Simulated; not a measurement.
# The substitutional impurity Se_F in MgF2 (P4_2/mnm) at charge +1, part 2 of 2

Wanted: the geometry of Se_F at charge +1 in MgF2 (P4_2/mnm), and the states that it brings. We take a cell of 72 host atoms with 1 F taken out and 1 Se put in.

Plane-wave PAW DFT, PBEsol; relaxation and single points of a defect supercell at fixed charge in a uniform background.

So far. Step 2 (Geometry, PBEsol): Among the atoms that came to bonding distance: F9–Se28 1.98 Å (from 2.82).

## Step 3: Single point on the relaxed structure

Level of this step: plane-wave PAW DFT, PBEsol; single point of a charged defect supercell on the structure relaxed with PBEsol; PAW set soft_1.

The relaxed structure is kept and the sampling changed to a 2×2×2 shifted mesh. This run also reports how far each state near the gap is spread.

The sampling is now a 2×2×2 shifted mesh.

Contents of qp1.point/input.yaml:

```yaml
crystal:
  checkpoint: "../qp1.relax_smeared.run"
  host: checkpoint
total_charge: 1
basis:
  ecutwfc: 420
  xc_grid: 2
hamiltonian:
  xc: pbesol
  pseudopotentials: { kind: paw, paw: { folder: soft_1 }, xc_functional: pbe }
kpoints:
  mp_grid: { grid: [2, 2, 2], shift: [0.5, 0.5, 0.5] }
scf:
  occupations: { method: fermi_dirac, width: 0.01 }
  max_iter: 60
output:
  forces: true
  eigenvalues: true
  charged_corrections:
    epsilon: [2.03, 2.03, 2.06]
    static_epsilon: [5.73, 5.73, 4.84]
    defect_position: [0.401731, 0.598269, 0.5]
  eigenstates: { localisation: true }
  populations: true
  band_densities: [{ bands: [v1, v1] }, { bands: [c1, c1] }]
  write_density: true
  write_potential: true
  volumetric_format: npy
  elf: true
checkpoint:
  read: "../qp1.relax_smeared.run"
  write: "../qp1.point.run"
  compress: false
  write_wavefunctions: false
  write_every: 100000
```

Command:

```sh
> dft run input.yaml --threads 4 --pin off --max-ram 15073MiB --backend cpu --events-out ev --progress --plain --runs-dir out
```

Numbers of over 12 decimals in the logs are rounded to 6 here.

Output:

```text
[...]
crystal.checkpoint: the structure is that of <dir>, a `relax` run, at its step 20: its result, under pbesol at a charge of 1 e; 72 atoms read, 0 with a starting moment; crystal.structure_sha256 for this input is
[...]
Crystal: 72 atoms, lattice volume = 791.292 Å³
Basis set: ecut = 420 eV, 15483 PW (Γ), exchange–correlation on 128×128×128 points (8 copies of the dense FFT grid, shifted against one another)
Bands: 364, of which v1, the nominal top of the filled ones, is band 292 counted from 1 (291 counted from 0)
Symmetry: 1 space group operations
[...]
k-points: 4 of 8 (time reversal used)
[...]
SCF iter   3: F=-89054.378836 eV  HF=-89054.378836 eV  |F-HF|=1.00e-8  |Δ(HF+E_count)|=   3.71e-7  Δρ=3.90e-6  dr2=6.07e-8  ethr=1.71e-11  ⟨swp⟩=11.5  Hψ=10319  notcnv=0
SCF 1 converged in 3 iterations: F = -89054.378836 eV  dr2 = 6.07e-8
[...]
SCF converged after 3 iterations
Free energy (F): -89054.378836 eV
[...]
Internal energy: -89054.378836 eV  (E = F + TS)
E sigma→0 (E₀):  -89054.378836 eV
Fermi energy:    5.678956 eV
[...]
--- Forces (eV/Å), atoms counted from 1 ---
  atom   1  Mg    -0.00285456    -0.00151248    -0.00093957
  atom   2  Mg    -0.00082993    -0.00021985    -0.00044962
  [... 6 atoms left out ...]
  atom   9  F     -0.00255259    -0.00989632    -0.00816569
  [... 5 atoms left out ...]
  atom  15  F     -0.00129336    -0.00294876     0.00211774
  [... 9 atoms left out ...]
  atom  25  Mg    -0.00180038     0.00740740    -0.00178859
  [... 1 atom left out ...]
  atom  27  F     -0.00119137    -0.00077820    -0.00010618
  atom  28  Se    -0.00821929     0.01189311     0.00387599
  [... 4 atoms left out ...]
  atom  33  F      0.00044576    -0.00040836    -0.00027314
  [... 14 atoms left out ...]
  atom  48  F      0.00129990    -0.00108221    -0.00117883
  [... 13 atoms left out ...]
  atom  62  Mg     0.00798457     0.00025976    -0.00606059
  [... 5 atoms left out ...]
  atom  68  Mg     0.00604972    -0.00346090     0.00696817
  [... 2 atoms left out ...]
  atom  71  F     -0.00094526     0.00157574     0.00073770
  [... 1 atom left out ...]
  max |Σ_I F_I| component: 1.08e-4 eV/Å
[...]
F Makov-Payne    = n/a  (the rows are of the electrons' constant alone; dft place-levels tells what screens the charge)
[...]
--- Band table (eV) ---
[...]
[... further k-points left out ...]
--- Löwdin populations: 72 sites ---
  site symbol       q [e]
     0     Mg      8.3328
     1     Mg      8.3416
  [... 6 atoms left out ...]
     8      F      7.5354
  [... 5 atoms left out ...]
    14      F      7.7701
  [... 9 atoms left out ...]
    24     Mg      8.3715
  [... 1 atom left out ...]
    26      F      7.7710
    27     Se     16.1701
  [... 4 atoms left out ...]
    32      F      7.7137
  [... 14 atoms left out ...]
    47      F      7.7726
  [... 13 atoms left out ...]
    61     Mg      8.3614
  [... 5 atoms left out ...]
    67     Mg      8.3720
  [... 2 atoms left out ...]
    70      F      7.7679
  [... 1 atom left out ...]
  spilling = 0.004246 (of n_electrons = 584.000000)
--- Band densities, each state counted as filled ---
  window                                       electrons  max residual (eV)  cut levels
  bands: [v1, v1]                               2.000000             1.8e-9           0
  bands: [c1, c1]                               2.000000             2.4e-4           0
```

The job ended after 82 s (4 threads of Arm Neoverse V1, shared host; peak memory 4.9 GiB).

Under PBEsol at a 2×2×2 shifted mesh the largest force component on this structure is 0.01 eV/Å.

From eigenstates.tsv, first k-point; energies on the run's zero. The participation number counts the atoms that a state is spread over, of 72; bands count from 0.

```csv
spin,band,energy (eV),occupation,participation,largest share on,share
both,286,2.216,2.00,16.6,F39,0.18
both,287,2.262,2.00,15.9,F59,0.18
both,288,2.290,2.00,22.4,F21,0.10
both,289,2.432,2.00,23.7,F59,0.09
both,290,4.343,2.00,2.9,Se28,0.57
both,291,4.793,2.00,2.3,Se28,0.65
both,292,6.564,0.00,2.7,Se28,0.57
both,293,10.019,0.00,67.6,Mg1,0.03
both,294,11.083,0.00,42.5,Mg1,0.07
both,295,11.283,0.00,56.1,F60,0.03
both,296,11.341,0.00,54.9,Mg50,0.04
```

Under PBEsol at the first k-point of a 2×2×2 shifted mesh, the highest filled state is spread over 2 of 72 atoms, and the lowest empty one, 1.77 eV above it, is spread over 3 of 72 atoms.

Valence electrons by atom (Löwdin), nearest atoms first, with the excess over far atoms of the same element, which can also hold differences between inequivalent host sites (the log counts sites from 0):

```csv
atom,distance from the centre (Å),electrons,excess
Se28,0.30,16.170,-
F9,2.14,7.535,-0.239
Mg62,2.33,8.361,0.020
Mg68,2.36,8.372,0.031
Mg25,2.47,8.371,0.030
F33,2.52,7.714,-0.060
F48,2.70,7.773,-0.002
F71,2.84,7.768,-0.006
```

Smooth density of the highest filled band in the ab plane at fractional z = 0.500, through the centre, with atoms of Mg and F and Se within 0.45 Å of it.

Ten even steps from '0' (-0.07 Å⁻³) to '9' (0.18 Å⁻³), each cell a mean:
```
22222222222222222222222222
22222222222222223222222222
22222222222222232222222222
22222222222222222222222222
22222222222222222222222222
22222222233333222222222222
22222222334433322222222222
22222222346754322222222222
22222333347974332222222222
22222345600874332222222222
22222347942443322222222222
22222346884333222222222222
22332234553322222222222222
22343223333222233222222222
23332222222222233222222222
23322222222222223222222222
22222222222222222222222222
22222222222222222222222222
22222222222222222222222222
22222222222222222222222222
22222222222222222222222222
22222222222222222222222222
22222222222222222222222222
22222222222222222222222222
```
Columns run along a (9.3 Å), rows up along b (9.3 Å). Atoms in or near the plane, at fractional coordinates: Mg at (0.25, 0.25), F at (0.40, 0.10), F at (0.09, 0.40), Mg at (0.20, 0.77), Se at (0.37, 0.58), F at (0.09, 0.94), Mg at (0.75, 0.24), F at (0.90, 0.10), F at (0.61, 0.40), Mg at (0.76, 0.76), F at (0.90, 0.60), F at (0.60, 0.90).

Smooth density of the lowest empty band in the ab plane at fractional z = 0.500, through the centre, with atoms of Mg and F and Se within 0.45 Å of it.

Ten even steps from '_' (-0.07 Å⁻³) to '@' (0.40 Å⁻³), each cell a mean:
```
....................................................
....................................................
....................................................
....................................................
....................................................
................::::::::............................
..............::--====--::::........................
..............::==**%%**--::........................
................::==****--::........................
..............::::____::::..........................
............::==##==----............................
............::==%%@@%%==::..........................
..............::==++==--::..........................
......::............::..............................
..............................::....................
....................................................
....................................................
....................................................
....................................................
....................................................
....................................................
....................................................
....................................................
....................................................
```
Columns run along a (9.3 Å), rows up along b (9.3 Å). Atoms in or near the plane, at fractional coordinates: Mg at (0.25, 0.25), F at (0.40, 0.10), F at (0.09, 0.40), Mg at (0.20, 0.77), Se at (0.37, 0.58), F at (0.09, 0.94), Mg at (0.75, 0.24), F at (0.90, 0.10), F at (0.61, 0.40), Mg at (0.76, 0.76), F at (0.90, 0.60), F at (0.60, 0.90).

ELF in the ab plane at fractional z = 0.500, through the centre, with atoms of Mg and F and Se within 0.45 Å of it. It is the smooth field of the valence electrons, not physical close to the nuclei.

Ten even steps from '_' (0.01) to '@' (0.90), each cell a mean:
```
**%%##%%%%==______......__--##%%%%##--________..__..
##%%**##%%++____________..**%%####%%++..__________::
**%%%%%%**::____________::##%%**##%%++____________..
--**##==..::..__________..++%%%%%%**..______________
__......--::--..__________..==**++..::----..________
______..--..--..______________..____--..::--________
________::--::..====--::..__________::----....----..
..__________::##@@##******--__________....::**%%##++
--________::##@@@@**==##%%##::__________..##%%##%%%%
==________--%%@@##::::##@@%%--__________--%%%%**##%%
::________..##%%**::--%%@@##::__________::##%%%%%%##
__::====::__::++++==++####--..::==--..____--**##**::
--##%%%%**..__..::------::..==##%%##==______..::..__
##%%##%%%%==____......____--%%%%##%%##::__________..
##%%**##%%==____..::..____==%%##**%%##::__________::
**%%%%%%**..______________--##%%%%%%==____________..
::++**++..::--::__________..==****--..::::__________
____..____--..::::____________....__--::::::________
__________--::--....----..__________--::::::..==--::
::________..::..::##%%##++..________..::..::**%%%%**
==____________::##%%##%%%%==____________..##%%##%%%%
--____________--%%%%++##%%==____________--%%%%**##%%
....::::..____::##%%%%%%##::____________::##%%%%%%**
..**%%%%**..____--**##**::__::====::______--**##++..
```
Columns run along a (9.3 Å), rows up along b (9.3 Å). Atoms in or near the plane, at fractional coordinates: Mg at (0.25, 0.25), F at (0.40, 0.10), F at (0.09, 0.40), Mg at (0.20, 0.77), Se at (0.37, 0.58), F at (0.09, 0.94), Mg at (0.75, 0.24), F at (0.90, 0.10), F at (0.61, 0.40), Mg at (0.76, 0.76), F at (0.90, 0.60), F at (0.60, 0.90).

From the caveats of place-levels on the PBEsol run of this state at a 2×2×2 shifted mesh, each cut to its opening words:

- charge +1: the far atoms show a dipole or second moment of the defect's charge, for which the correction takes or leaves out 0.054 eV: further moments aren't read, and [...]
- charge +1: its displacements don't fall off away from the defect: farther atoms stand 0.079 Å off the host's places

## Step 4: Outcome

* charge: +1
* total moment: none, the run has no spin polarisation
* energy over the lowest state of this charge, uncorrected: 0.05 eV
* energy gained in the first finished relaxation of this state as set up: 6.32 eV, from the randomly displaced start
* largest displacement from the ideal sites: 0.71 Å
* neighbours of Se28: F 1.98, Mg 2.38, Mg 2.43, Mg 2.45, F 2.60, F 2.81, F 2.86 Å
* correction by place-levels, image charge and alignment (PBEsol): 0.61 eV
* move of Se28 off its site: 0.30 Å
* highest filled state at the first k-point: spread over 2 of 72 atoms
* lowest empty state at the first k-point: 1.77 eV above it, spread over 3 of 72 atoms

What this shows: At charge +1 the cell relaxes by 6.32 eV from its start (a figure that depends in part on that start) in its first finished relaxation; after the last one (PBEsol) atoms stand up to 0.71 Å from the ideal sites; at the first k-point the highest filled state is spread over 2 of 72 atoms and the lowest empty one lies 1.77 eV above it. place-levels (PBEsol) holds charge +1 at 2 μB (lowest) and 0 μB (0.01 eV over the lowest), and puts (+1/0) at 2.16 eV above the valence top, with a gap of 6.89 eV. Another run of this charge, with another spin or start, lies 0.05 eV lower under PBEsol at a 2×2×2 shifted mesh, a margin that sampling or further relaxation can turn. The energy fell by 6.317 eV from the randomly displaced start; against the sites as typed, F9 ends farthest off, by 0.71 Å, once the mean shift is taken out. Fixed occupations did not converge here, and a width of 0.01 eV did. Keep in mind: PBEsol makes the gap too small and tends to spread out bound carriers.

[Logs are printed without paths, hosts, clocks, repeated set-up lines and the standing remarks that a program may print on its own settings, such as how far it seeks lower states.]

[Hosts, paths, dates, database ids (printed as entryN), source tags and the programs' standing remarks are cut or masked in the printed files.]

[A defect's name tells the site on which it was built; relaxed atoms can leave that site.]

[For some hosts the program warned that the k-mesh of the response run may be too coarse for force constants and the static dielectric constant; such warnings are not shown here.]
